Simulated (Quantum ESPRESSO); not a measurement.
# The (110) face of fcc Al (12-atom slab): surface electronic structure, part 2 of 8

How far below the vacuum do the levels of the (110) face of fcc Al (12-atom slab) lie, and where along the normal do they sit?

Measurements to set the runs against:
- Work function, clean Al(110): 4.28 eV (quoted literature experimental value). Quoted in “Microstructure, Corrosion and Mechanical Properties of TiC Particles/Al-5Mg Composite Fillers for Tungsten Arc Welding of 5083 Aluminum Alloy”, 2019, pmc:6766326.

Quantum ESPRESSO 7.5; DFT, PBEsol, plane waves, ultrasoft GBRV pseudopotentials, scalar-relativistic.

So far. Step 2 (Projected DOS and spectra): At the Fermi level the DOS is 0.45 states/eV a cell, and on the broadened curves Al 3p holds 59 % of the total there.

### Step 3. Relaxing the atoms

System of this step: Al. The cell holds 12 atoms: 12 Al. Cell: a = 4.050 Å, b = 2.864 Å, c = 31.749 Å, α = 90.0°, β = 90.0°, γ = 90.0°. It derives from Al. How the cell was made: stoichiometric; both faces alike. Regions: L1, 1 atom (1 Al); L2, 1 atom (1 Al); L3, 1 atom (1 Al); mid, 2 atoms (2 Al); rest, 7 atoms (7 Al). Vacuum lies along c.

The cut or typed positions aren't at rest, and spectra shift with geometry, so the relaxation comes first. 4 atoms are held to stand for the bulk.

relax.in

```
&control
  calculation = 'relax'
  prefix = 'pes'
  outdir = './tmp'
  pseudo_dir = './pp'
  tprnfor = .true.
  nstep = 45
  forc_conv_thr = 0.00117
/
&system
  ibrav = 0
  nat = 12
  ntyp = 1
  ecutwfc = 40.0
  ecutrho = 200.0
  occupations = 'smearing'
  nbnd = 29
  smearing = 'fd'
  degauss = 0.00367
/
&electrons
  conv_thr = 7.2e-08
  mixing_beta = 0.3
  electron_maxstep = 120
  mixing_mode = 'local-TF'
/
&ions
/
ATOMIC_SPECIES
Al 26.9815 al_pbesol_v1.uspp.F.UPF
CELL_PARAMETERS angstrom
 4.049610000 0.000000000 0.000000000
 0.000000000 2.863506692 0.000000000
 0.000000000 0.000000000 31.749286807
ATOMIC_POSITIONS crystal
Al 1.000000000 0.000000000 0.748025836
Al 0.500000000 0.500000000 0.702930229
Al 1.000000000 0.000000000 0.657834623
Al 0.500000000 0.500000000 0.612739016
Al 1.000000000 0.000000000 0.567643410 0 0 0
Al 0.500000000 0.500000000 0.522547803 0 0 0
Al 1.000000000 0.000000000 0.477452197 0 0 0
Al 0.500000000 0.500000000 0.432356590 0 0 0
Al 1.000000000 0.000000000 0.387260984
Al 0.500000000 0.500000000 0.342165377
Al 1.000000000 0.000000000 0.297069771
Al 0.500000000 0.500000000 0.251974164
K_POINTS automatic
8 10 1 0 0 0
```

Run with:

```
OMP_NUM_THREADS=1 mpirun -n 4 pw.x -nk 4 -in relax.in > relax.out
```

What it wrote:

```text
[banner, memory and clock lines left out]
Program PWSCF v.7.5 starts

          URL

     Message from routine setup:
     using ibrav=0 with symmetry is DISCOURAGED, use correct ibrav instead

     G-vector sticks info

     bravais-lattice index     =            0
     lattice parameter (alat)  =       7.6527  a.u.
     unit-cell volume          =    2484.5170 (a.u.)^3
     number of atoms/cell      =           12
     number of atomic types    =            1
     number of electrons       =        36.00
     number of Kohn-Sham states=           29
     kinetic-energy cutoff     =      40.0000  Ry
     charge density cutoff     =     200.0000  Ry
     scf convergence threshold =      7.2E-08
     mixing beta               =       0.3000
     number of iterations used =            8  local-TF  mixing
     energy convergence thresh.=      1.0E-04
     force convergence thresh. =      1.2E-03
     Exchange-correlation= SLA  PW   PSX  PSC
                           (   1   4  10   8   0   0   0)
     nstep                     =           45

     celldm(1)=   7.652654  celldm(2)=   0.000000  celldm(3)=   0.000000
     celldm(4)=   0.000000  celldm(5)=   0.000000  celldm(6)=   0.000000

     crystal axes: (cart. coord. in units of alat)
               a(1) = (   1.000000   0.000000   0.000000 )
               a(2) = (   0.000000   0.707107   0.000000 )
               a(3) = (   0.000000   0.000000   7.840085 )

     reciprocal axes: (cart. coord. in units 2 pi/alat)
               b(1) = (  1.000000  0.000000  0.000000 )
               b(2) = (  0.000000  1.414214  0.000000 )
               b(3) = (  0.000000  0.000000  0.127550 )

     PseudoPot. # 1 for Al read from file:
     ./pp/al_pbesol_v1.uspp.F.UPF
     Pseudo is Ultrasoft + core correction, Zval =  3.0
     Generated by new atomic code, or converted to UPF format
     Using radial grid of  893 points,  3 beta functions with:
                l(1) =   0
                l(2) =   1
                l(3) =   2
     Q(r) pseudized with  8 coefficients,  rinner =    0.900   0.900   0.900
                                                       0.900   0.900

     atomic species   valence    mass     pseudopotential
     Al                3.00    26.98150     Al( 1.00)

      8 Sym. Ops., with inversion, found ( 4 have fractional translation)

   Cartesian axes

     site n.     atom                  positions (alat units)
         1        Al     tau(   1) = (   1.0000000   0.0000000   5.8645862  )
         2        Al     tau(   2) = (   0.5000000   0.3535534   5.5110328  )
         3        Al     tau(   3) = (   1.0000000   0.0000000   5.1574794  )
         4        Al     tau(   4) = (   0.5000000   0.3535534   4.8039260  )
         5        Al     tau(   5) = (   1.0000000   0.0000000   4.4503726  )
         6        Al     tau(   6) = (   0.5000000   0.3535534   4.0968192  )
         7        Al     tau(   7) = (   1.0000000   0.0000000   3.7432658  )
         8        Al     tau(   8) = (   0.5000000   0.3535534   3.3897124  )
         9        Al     tau(   9) = (   1.0000000   0.0000000   3.0361590  )
        10        Al     tau(  10) = (   0.5000000   0.3535534   2.6826057  )
        11        Al     tau(  11) = (   1.0000000   0.0000000   2.3290523  )
        12        Al     tau(  12) = (   0.5000000   0.3535534   1.9754989  )

     number of k points=    30  Fermi-Dirac smearing, width (Ry)=  0.0037
                       cart. coord. in units 2pi/alat
        k(    1) = (   0.0000000   0.0000000   0.0000000), wk =   0.0250000
        k(    2) = (   0.0000000   0.1414214   0.0000000), wk =   0.0500000
        k(    3) = (   0.0000000   0.2828427   0.0000000), wk =   0.0500000
        k(    4) = (   0.0000000   0.4242641   0.0000000), wk =   0.0500000
        k(    5) = (   0.0000000   0.5656854   0.0000000), wk =   0.0500000
        k(    6) = (   0.0000000  -0.7071068   0.0000000), wk =   0.0250000
        k(    7) = (   0.1250000   0.0000000   0.0000000), wk =   0.0500000
        k(    8) = (   0.1250000   0.1414214   0.0000000), wk =   0.1000000
        k(    9) = (   0.1250000   0.2828427   0.0000000), wk =   0.1000000
        k(   10) = (   0.1250000   0.4242641   0.0000000), wk =   0.1000000
        k(   11) = (   0.1250000   0.5656854   0.0000000), wk =   0.1000000
        k(   12) = (   0.1250000  -0.7071068   0.0000000), wk =   0.0500000
        k(   13) = (   0.2500000   0.0000000   0.0000000), wk =   0.0500000
        k(   14) = (   0.2500000   0.1414214   0.0000000), wk =   0.1000000
        k(   15) = (   0.2500000   0.2828427   0.0000000), wk =   0.1000000
        k(   16) = (   0.2500000   0.4242641   0.0000000), wk =   0.1000000
[...]
k(   23) = (   0.3750000   0.5656854   0.0000000), wk =   0.1000000
        k(   24) = (   0.3750000  -0.7071068   0.0000000), wk =   0.0500000
        k(   25) = (  -0.5000000   0.0000000   0.0000000), wk =   0.0250000
        k(   26) = (  -0.5000000   0.1414214   0.0000000), wk =   0.0500000
        k(   27) = (  -0.5000000   0.2828427   0.0000000), wk =   0.0500000
        k(   28) = (  -0.5000000   0.4242641   0.0000000), wk =   0.0500000
        k(   29) = (  -0.5000000   0.5656854   0.0000000), wk =   0.0500000
        k(   30) = (  -0.5000000  -0.7071068   0.0000000), wk =   0.0250000

     Dense  grid:   118405 G-vectors     FFT dimensions: (  36,  30, 288)

     Smooth grid:    84907 G-vectors     FFT dimensions: (  32,  24, 243)

     Initial potential from superposition of free atoms

     starting charge      35.9718, renormalised to      36.0000

     negative rho (up, down):  2.578E-04 0.000E+00
     Starting wfcs are   48 randomized atomic wfcs

     per-process dynamical memory:   125.6 Mb

     Self-consistent Calculation

     iteration #  1     ecut=    40.00 Ry     beta= 0.30
     Davidson diagonalization with overlap
     ethr =  1.00E-02,  avg # of iterations =  3.1

     negative rho (up, down):  2.109E-05 0.000E+00

     total energy              =     -79.89916418 Ry
     estimated scf accuracy    <       1.53200968 Ry

     iteration #  2     ecut=    40.00 Ry     beta= 0.30
     Davidson diagonalization with overlap
     ethr =  4.26E-03,  avg # of iterations =  1.0

     total energy              =     -79.81150932 Ry
     estimated scf accuracy    <       0.93039295 Ry

     iteration #  3     ecut=    40.00 Ry     beta= 0.30
     Davidson diagonalization with overlap
     ethr =  2.58E-03,  avg # of iterations =  1.0

     total energy              =     -79.84760425 Ry
     estimated scf accuracy    <       0.02893506 Ry

[...]
k =-0.5000 0.4243 0.0000 ( 10638 PWs)   bands (ev):

[...]
k =-0.5000 0.5657 0.0000 ( 10588 PWs)   bands (ev):

[...]
k =-0.5000-0.7071 0.0000 ( 10520 PWs)   bands (ev):

[...]
the Fermi energy is     2.4182 ev

!    total energy              =     -79.84815671 Ry
[...]
smearing contrib. (-TS)   =      -0.00361918 Ry
     internal energy E=F+TS    =     -79.84453753 Ry

     The total energy is F=E-TS. E is the sum of the following terms:
     one-electron contribution =    -787.81155984 Ry
     hartree contribution      =     404.63952876 Ry
     xc contribution           =     -50.67630509 Ry
     ewald contribution        =     354.00379864 Ry

     convergence has been achieved in   9 iterations

[...]
Forces acting on atoms (cartesian axes, Ry/au):

[...]
atom    5 type  1   force =     0.00000000    0.00000000   -0.00156356
     atom    6 type  1   force =     0.00000000    0.00000000   -0.00127727
     atom    7 type  1   force =     0.00000000    0.00000000    0.00127727
     atom    8 type  1   force =     0.00000000    0.00000000    0.00156356
     atom    9 type  1   force =     0.00000000    0.00000000   -0.00182743
     atom   10 type  1   force =     0.00000000    0.00000000    0.00112775
     atom   11 type  1   force =     0.00000000    0.00000000   -0.00231523
     atom   12 type  1   force =     0.00000000    0.00000000    0.00375192

     Total force =     0.006935     Total SCF correction =     0.000025
     Energy error            =      8.5E-04 Ry
     Gradient error          =      3.8E-03 Ry/Bohr

     number of scf cycles    =   6
     number of bfgs steps    =   5

     energy             old  =     -79.8473103867 Ry
     energy             new  =     -79.8481567107 Ry

     CASE: energy            _new < energy            _old

     new trust radius        =       0.0487226108 bohr
     new conv_thr            =       0.0000000023 Ry

ATOMIC_POSITIONS (crystal)
Al               1.0000000000        0.0000000000        0.7450686240
Al               0.5000000000        0.5000000000        0.7050947815
Al               1.0000000000        0.0000000000        0.6579770515
Al               0.5000000000        0.5000000000        0.6134885043
Al               1.0000000000        0.0000000000        0.5676434100    0   0   0
Al               0.5000000000        0.5000000000        0.5225478030    0   0   0
Al               1.0000000000        0.0000000000        0.4774521970    0   0   0
Al               0.5000000000        0.5000000000        0.4323565900    0   0   0
Al               1.0000000000        0.0000000000        0.3865114957
Al               0.5000000000        0.5000000000        0.3420229485
Al               1.0000000000        0.0000000000        0.2949052185
Al               0.5000000000        0.5000000000        0.2549313760

     XML data file
     NEW-OLD atomic charge density approx. for the potential

[...]
per-process dynamical memory:   146.5 Mb

     Self-consistent Calculation

[...]
total energy              =     -79.84841467 Ry
     estimated scf accuracy    <       0.00040033 Ry

     iteration #  3     ecut=    40.00 Ry     beta= 0.30
     Davidson diagonalization with overlap
     ethr =  1.11E-06,  avg # of iterations =  1.0

     negative rho (up, down):  3.010E-04 0.000E+00

     total energy              =     -79.84843846 Ry
     estimated scf accuracy    <       0.00000453 Ry

     iteration #  4     ecut=    40.00 Ry     beta= 0.30
     Davidson diagonalization with overlap
     ethr =  1.26E-08,  avg # of iterations =  3.0

     negative rho (up, down):  2.961E-04 0.000E+00

     total energy              =     -79.84843888 Ry
     estimated scf accuracy    <       0.00000175 Ry

     iteration #  5     ecut=    40.00 Ry     beta= 0.30
     Davidson diagonalization with overlap
     ethr =  4.86E-09,  avg # of iterations =  1.4

     negative rho (up, down):  2.945E-04 0.000E+00

     total energy              =     -79.84843886 Ry
     estimated scf accuracy    <       0.00000052 Ry

     iteration #  6     ecut=    40.00 Ry     beta= 0.30
     Davidson diagonalization with overlap
     ethr =  1.45E-09,  avg # of iterations =  2.0

     negative rho (up, down):  2.946E-04 0.000E+00

     total energy              =     -79.84843892 Ry
     estimated scf accuracy    <       0.00000013 Ry

     iteration #  7     ecut=    40.00 Ry     beta= 0.30
     Davidson diagonalization with overlap
     ethr =  3.55E-10,  avg # of iterations =  1.3

     negative rho (up, down):  2.954E-04 0.000E+00

     total energy              =     -79.84843893 Ry
     estimated scf accuracy    <       0.00000002 Ry

     iteration #  8     ecut=    40.00 Ry     beta= 0.30
     Davidson diagonalization with overlap
     ethr =  5.67E-11,  avg # of iterations =  1.5

     negative rho (up, down):  2.997E-04 0.000E+00

     total energy              =     -79.84843892 Ry
     estimated scf accuracy    <       0.00000004 Ry

     iteration #  9     ecut=    40.00 Ry     beta= 0.30
     Davidson diagonalization with overlap
     ethr =  5.67E-11,  avg # of iterations =  2.0

     negative rho (up, down):  3.008E-04 0.000E+00

     total energy              =     -79.84843893 Ry
     estimated scf accuracy    <          3.1E-09 Ry

     iteration # 10     ecut=    40.00 Ry     beta= 0.30
     Davidson diagonalization with overlap
     ethr =  8.57E-12,  avg # of iterations =  2.4

     negative rho (up, down):  3.041E-04 0.000E+00

     End of self-consistent calculation

[...]
k = 0.0000-0.7071 0.0000 ( 10546 PWs)   bands (ev):

[...]
k = 0.1250-0.7071 0.0000 ( 10532 PWs)   bands (ev):

[...]
k = 0.2500 0.2828 0.0000 ( 10624 PWs)   bands (ev):

[...]
k = 0.2500 0.4243 0.0000 ( 10599 PWs)   bands (ev):

[...]
k = 0.2500 0.5657 0.0000 ( 10573 PWs)   bands (ev):

[...]
k = 0.2500-0.7071 0.0000 ( 10570 PWs)   bands (ev):

[...]
k = 0.3750 0.0000 0.0000 ( 10642 PWs)   bands (ev):

[...]
k = 0.3750 0.1414 0.0000 ( 10622 PWs)   bands (ev):

[...]
6.7383   7.3753   7.4553   7.7417   7.9204

          k = 0.3750 0.2828 0.0000 ( 10614 PWs)   bands (ev):

[...]
5.6391   5.7612   5.8915   6.0606   6.5368

          k = 0.3750 0.4243 0.0000 ( 10629 PWs)   bands (ev):

[...]
3.9455   4.0548   4.5423   4.8562   5.4554

          k = 0.3750 0.5657 0.0000 ( 10594 PWs)   bands (ev):

[...]
2.9254   3.2616   3.7454   4.1061   4.7187

          k = 0.3750-0.7071 0.0000 ( 10558 PWs)   bands (ev):

[...]
0.5793   0.5793   0.8443   0.8443   1.7512   1.7512   2.3807   2.3807
     2.9153   2.9153   3.5304   3.5304   4.5432

          k =-0.5000 0.0000 0.0000 ( 10656 PWs)   bands (ev):

    -6.3995  -6.3995  -6.0769  -6.0769  -5.5419  -5.5419  -4.7694  -4.7694
    -3.7923  -3.7923  -2.5522  -2.5522  -1.2363  -1.2363   0.2247   0.2247
     1.7889   1.7889   3.4582   3.4582   5.1351   5.1351   6.6604   6.6604
     7.8966   7.8966   8.7497   8.7498   8.8382

          k =-0.5000 0.1414 0.0000 ( 10638 PWs)   bands (ev):

    -6.2216  -6.2216  -5.8993  -5.8993  -5.3649  -5.3649  -4.5933  -4.5933
    -3.6174  -3.6174  -2.3780  -2.3780  -1.0653  -1.0653   0.3928   0.3928
     1.9519   1.9519   3.6109   3.6109   5.2586   5.2586   6.6601   6.6601
     7.3031   7.3031   7.7667   7.7667   8.3274

          k =-0.5000 0.2828 0.0000 ( 10636 PWs)   bands (ev):

    -5.6889  -5.6889  -5.3678  -5.3678  -4.8354  -4.8354  -4.0665  -4.0665
    -3.0942  -3.0942  -1.8577  -1.8577  -0.554
```

Elapsed: 7.6 min, on 4 MPI ranks of Arm Neoverse V1, shared host.

Step by step:

| step | energy less that of the first step (eV) | largest force (eV/Å) |
| --- | --- | --- |
| 1 | 0.0000 | 0.3330 |
| 2 | -0.0072 | 0.3112 |
| 3 | -0.0145 | 0.2867 |
| 4 | -0.0242 | 0.2490 |
| 5 | -0.0361 | 0.1900 |
| 6 | -0.0476 | 0.0965 |
| 7 | -0.0515 | 0.0545 |
| 8 | -0.0516 | 0.0475 |
| 9 | -0.0518 | 0.0405 |
| 10 | -0.0519 | 0.0397 |
| 11 | -0.0521 | 0.0424 |

The atoms that moved most (Å):

| atom | dx | dy | dz | length |
| --- | --- | --- | --- | --- |
| Al1 | 0.000 | 0.000 | -0.095 | 0.095 |
| Al12 | 0.000 | 0.000 | 0.095 | 0.095 |
| Al11 | 0.000 | 0.000 | -0.067 | 0.067 |
| Al2 | 0.000 | 0.000 | 0.067 | 0.067 |
| Al4 | 0.000 | 0.000 | 0.028 | 0.028 |
| Al9 | 0.000 | 0.000 | -0.028 | 0.028 |

Numbers from this step:

```
free energy  : -1086.3940 eV
Fermi energy : 2.416 eV
```

The relaxation ends 4.3 meV an atom lower, with a reported largest force of 0.042 eV/Å.

(Part 2 of 8 ends here.)

[Logs are printed without paths, hosts, clocks, repeated set-up lines and the standing remarks that a program may print on its own settings, such as how far it seeks lower states.]

[Hosts, paths, dates, database ids (printed as entryN), source tags and the programs' standing remarks are cut or masked in the printed files.]

[Maps of the electrostatic potential energy from the unnamed code leave out the sawtooth potential of an applied field or a dipole correction, so their vacuum need not be flat; work functions include it.]
